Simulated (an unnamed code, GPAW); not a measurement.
# Second-order optical response of MoS2

Aim: the second-order susceptibility of MoS2, which has no centre of inversion. The cell is first relaxed with the unnamed code.

Main program and level: GPAW 26.7.0; DFT, PBE, plane-wave PAW (GPAW data sets), scalar-relativistic, independent-particle second-harmonic generation.

This is a report of a sequence of runs, with most program output left out.

### 1. Set-up

The cell holds 3 atoms: 1 Mo and 2 S. Its edges and angles: a = 3.160 Å, b = 3.160 Å, c = 29.962 Å, α = 90.0°, β = 90.0°, γ = 60.0°. It derives from MoS2. One layer cut from layered MoS2. Vacuum lies along c. The height across the vacuum is the one that the program set for its solve, not the one typed.

### 2. Relaxation

The structure was built or cut out here, so it is relaxed before any spectrum is computed.

This step: DFT, PBE, plane-wave PAW, default files, scalar-relativistic, relaxation (unnamed code).

File input.yaml:

```yaml
crystal:
  lattice:
    - [3.1600000023, 0.0, 0.0]
    - [1.5800000012, 2.736640278, 0.0]
    - [0.0, 0.0, 19.08115]
  atoms:
    - { symbol: Mo, position: [0.6666666667, 0.6666666667, 0.50016115] }
    - { symbol: S, position: [0.0, 0.0, 0.41926194] }
    - { symbol: S, position: [0.0, 0.0, 0.58073806] }
  periodic: [true, true, false]
kpoints:
  mp_grid: { grid: [8, 8, 1] }
scf:
  occupations: { method: fermi_dirac, width: 0.05 }
hamiltonian:
  xc: pbe
output:
  forces: true
  stress: true
relax:
  f_tol: 0.02
  max_steps: 50
  cell: {}
```

Run with:

```console
$ dft run input.yaml --threads 1 --pin off --max-ram 4096MiB --backend cpu --events-out ev --progress --plain --runs-dir out
```

Elapsed: 22 s, on 1 thread of Arm Neoverse V1, shared host; peak memory 0.4 GiB.

With the open boundary the program solves in a cell lengthened to 30.0 Å along the normal; volumes below are of that cell.

Step by step:

| step | energy less that of the first step (eV) | largest force component (eV/Å) | volume (Å³) |
| --- | --- | --- | --- |
| 1 | 0.0000 | 0.6409 | 259.11 |
| 2 | -0.0215 | 0.1581 | 261.96 |
| 3 | -0.0231 | 0.0136 | 263.81 |
| 4 | -0.0233 | 0.0010 | 263.18 |
| 5* | -0.0234 | 0.0011 | 263.18 |

Relaxation steps marked * repeat the geometry before them on a plane-wave basis chosen anew for their cell, so energy and pressure can jump there.

Forces are held to the 6 operations that the run works with; a distortion that breaks them can't arise in this run.

| cell as run | before | after | change |
| --- | --- | --- | --- |
| a (Å) | 3.160 | 3.185 | +0.8 % |
| b (Å) | 3.160 | 3.185 | +0.8 % |

The atoms that moved most (Å, along periodic axes as changes of fractional coordinates times the final cell, across vacuum about the mean position):

| atom | dx | dy | dz | length |
| --- | --- | --- | --- | --- |
| S3 | 0.000 | 0.000 | 0.023 | 0.023 |
| S2 | 0.000 | 0.000 | -0.021 | 0.021 |

Final coordinates:

```
Mo S
1.0
     3.18474    0.00000    0.00000
     1.59237    2.75807    0.00000
     0.00000    0.00000   29.96230
Mo S
1 2
Cartesian
  3.1847 1.8387 9.5416
  0.0000 0.0000 7.9789
  0.0000 0.0000 11.1043
```

The relaxation ends with a largest force component of 0.0011 eV/Å.

### 3. Ground state

First the ground state: is it a metal or has it a gap?

This step: DFT, PBE, plane-wave PAW (GPAW data sets), scalar-relativistic, ground state (GPAW 26.7.0).

The cell differs from the one that the last finished run ended in (c 29.962 → 19.081 Å).

File gs.py:

```python
from ase import Atoms
from ase.dft.bandgap import bandgap
from gpaw import GPAW, PW, FermiDirac

atoms = Atoms(['Mo', 'S', 'S'],
              cell=[[3.184741267910, -0.000000000029, 0.000000000000],
                    [1.592370633980, 2.758066842477, 0.000000000000],
                    [0.000000000000, 0.000000000000, 19.081150000000]],
              scaled_positions=[[0.666666666667, 0.666666666667, 0.500000000000],
                                [1.000000000000, 1.000000000000, 0.418101052800],
                                [1.000000000000, 1.000000000000, 0.581898947200]],
              pbc=[True, True, False])
atoms.calc = GPAW(mode=PW(500), xc='PBE', kpts={'size': (8, 8, 1), 'gamma': True},
                  occupations=FermiDirac(0.05), maxiter=150, txt='gs.txt')
print('energy (eV)', atoms.get_potential_energy())
print('Fermi level (eV)', atoms.calc.get_fermi_level())
print('valence electrons', atoms.calc.get_number_of_electrons())
print('gap (eV)', bandgap(atoms.calc, output=None)[0])
print('direct gap (eV)', bandgap(atoms.calc, direct=True, output=None)[0])
atoms.calc.write('gs.gpw')
```

Run with:

```console
$ OMP_NUM_THREADS=1 python gs.py
```

Read-outs, printed or worked out from the files:

* energy: -22.11 eV
* Fermi energy: -0.7694 eV
* gap on the k-mesh: 1.815 eV
* direct gap on the mesh: 1.962 eV
* electrons: 26

There is a gap, 1.82 eV on this mesh (points off the mesh can give less).

### 4. Momentum matrix elements

Second-order sums need momentum matrix elements between all pairs of bands on a mesh that isn't folded by the point group.

This step: DFT, PBE, plane-wave PAW (GPAW data sets), scalar-relativistic, bands at fixed density, momentum matrix elements (GPAW 26.7.0).

File nlo.py:

```python
from ase.dft.bandgap import bandgap
from gpaw import GPAW, FermiDirac
from gpaw.nlopt.matrixel import make_nlodata

calc = GPAW('gs.gpw').fixed_density(kpts={'size': (18, 18, 1), 'gamma': True}, nbands=35, convergence={'bands': 29},
                                    occupations=FermiDirac(0.001), symmetry={'point_group': False, 'time_reversal': True}, txt='nlo.txt')
print('gap (eV)', bandgap(calc, output=None)[0])
print('direct gap (eV)', bandgap(calc, direct=True, output=None)[0])
print('top band over the Fermi level (eV)', min(calc.get_eigenvalues(kpt=k)[28] for k in range(len(calc.get_ibz_k_points()))) - calc.get_fermi_level())
calc.write('nlo.gpw', mode='all')
make_nlodata('nlo.gpw', ni=1, nf=29).write('mml.npz')
```

Run with:

```console
$ OMP_NUM_THREADS=1 python nlo.py
```

This step gave:

```
direct gap on the mesh : 1.658 eV
```

### 5. Second-harmonic generation

χ(2) couples two photons to one and vanishes in a crystal with a centre of inversion.

This step: DFT, PBE, plane-wave PAW (GPAW data sets), scalar-relativistic, independent-particle second-harmonic generation (GPAW 26.7.0).

File shg.py:

```python
import numpy as np
from gpaw.mpi import world
from gpaw.nlopt.basic import NLOData
from gpaw.nlopt.shg import get_shg

nlodata = NLOData.load('mml.npz', comm=world)
w = np.linspace(0.05, 6, 121)
for pol in ['xxy', 'xxz', 'zxx']:
    x = get_shg(nlodata, freqs=w, eta=0.05, pol=pol, eshift=0, gauge='lg', out_name=f'shg_{pol}.npy')
    np.savetxt(f'shg_{pol}.txt', np.c_[w, x[1].real * 1e12, x[1].imag * 1e12], fmt='%.5g', header='eV, Re and Im chi(2) in pm/V')
```

Run with:

```console
$ OMP_NUM_THREADS=1 python shg.py
```

This step gave:

* largest chi(2) component at low energy: 97.38 nm pm/V
* largest chi(2) at a resonance: 762.6 nm pm/V

The |χ(2)(−2ω;ω,ω)| by pump photon energy; values in nm pm/V:

| pump photon energy (eV) | xxy | xxz | zxx |
| --- | --- | --- | --- |
| 0.2 | 102 | 1.1e-4 | 1.1e-5 |
| 0.4 | 121 | 1.3e-4 | 1.1e-5 |
| 0.6 | 168 | 2.2e-4 | 1.3e-5 |
| 0.8 | 338 | 7.1e-4 | 1.6e-5 |
| 1.0 | 252 | 6.3e-4 | 2.0e-5 |
| 1.2 | 277 | 1.3e-4 | 2.8e-5 |
| 1.4 | 434 | 8.9e-5 | 4.5e-5 |
| 1.6 | 283 | 2.7e-4 | 2.1e-4 |
| 1.8 | 579 | 2.0e-4 | 1.8e-4 |
| 2.0 | 497 | 4.6e-5 | 2.5e-4 |
| 2.2 | 461 | 6.7e-5 | 2.8e-4 |
| 2.4 | 435 | 2.9e-5 | 7.1e-5 |
| 2.6 | 583 | 5.0e-5 | 9.7e-5 |
| 2.8 | 707 | 3.6e-5 | 4.1e-5 |
| 3.0 | 674 | 2.9e-5 | 6.0e-5 |
| 3.2 | 585 | 8.2e-6 | 2.8e-5 |
| 3.4 | 144 | 4.1e-5 | 8.6e-5 |
| 3.6 | 193 | 3.6e-5 | 7.1e-5 |
| 3.8 | 68.9 | 2.2e-5 | 2.4e-5 |
| 4.0 | 110 | 1.9e-5 | 1.7e-5 |
| 4.2 | 114 | 3.1e-5 | 4.8e-5 |
| 4.4 | 83.1 | 4.1e-5 | 3.5e-5 |
| 4.6 | 45.0 | 2.8e-5 | 1.7e-5 |
| 4.8 | 35.3 | 7.5e-6 | 3.6e-5 |
| 5.0 | 76.4 | 2.9e-5 | 4.5e-6 |
| 5.2 | 19.6 | 1.4e-5 | 6.6e-5 |
| 5.4 | 79.0 | 2.8e-5 | 1.7e-5 |
| 5.6 | 144 | 9.3e-6 | 1.3e-5 |
| 5.8 | 109 | 1.9e-5 | 4.1e-5 |
| 6.0 | 65.6 | 4.2e-5 | 1.3e-5 |

### 6. Summary of results

| Quantity | Value |
| --- | --- |
| largest chi(2) component at low energy (second-harmonic generation, xxy) | 97.4 nm pm/V |

In words: The largest component at low energy is 97.4 nm pm/V; the highest resonance of the components run reaches 763 nm pm/V on the program's fine grid, a height that hangs on mesh and broadening. Heights and fine structure depend on the k-mesh and the broadening typed. These are independent-particle sums without local fields or excitons, and a gap that is too small makes χ(2) too large. The scripts print values over the cell's volume; the tables give them times the cell height, 1.91 nm. Besides steps told in other documents, this task had 1 run with a known fault of program or setting; those not told in a step above aren't shown.

[Machine, clock and banner lines and Python warnings are left out of the logs.]

[Logs are printed without paths, hosts, clocks, repeated set-up lines and the standing remarks that a program may print on its own settings, such as how far it seeks lower states.]

[Hosts, paths, dates, database ids (printed as entryN), source tags and the programs' standing remarks are cut or masked in the printed files.]
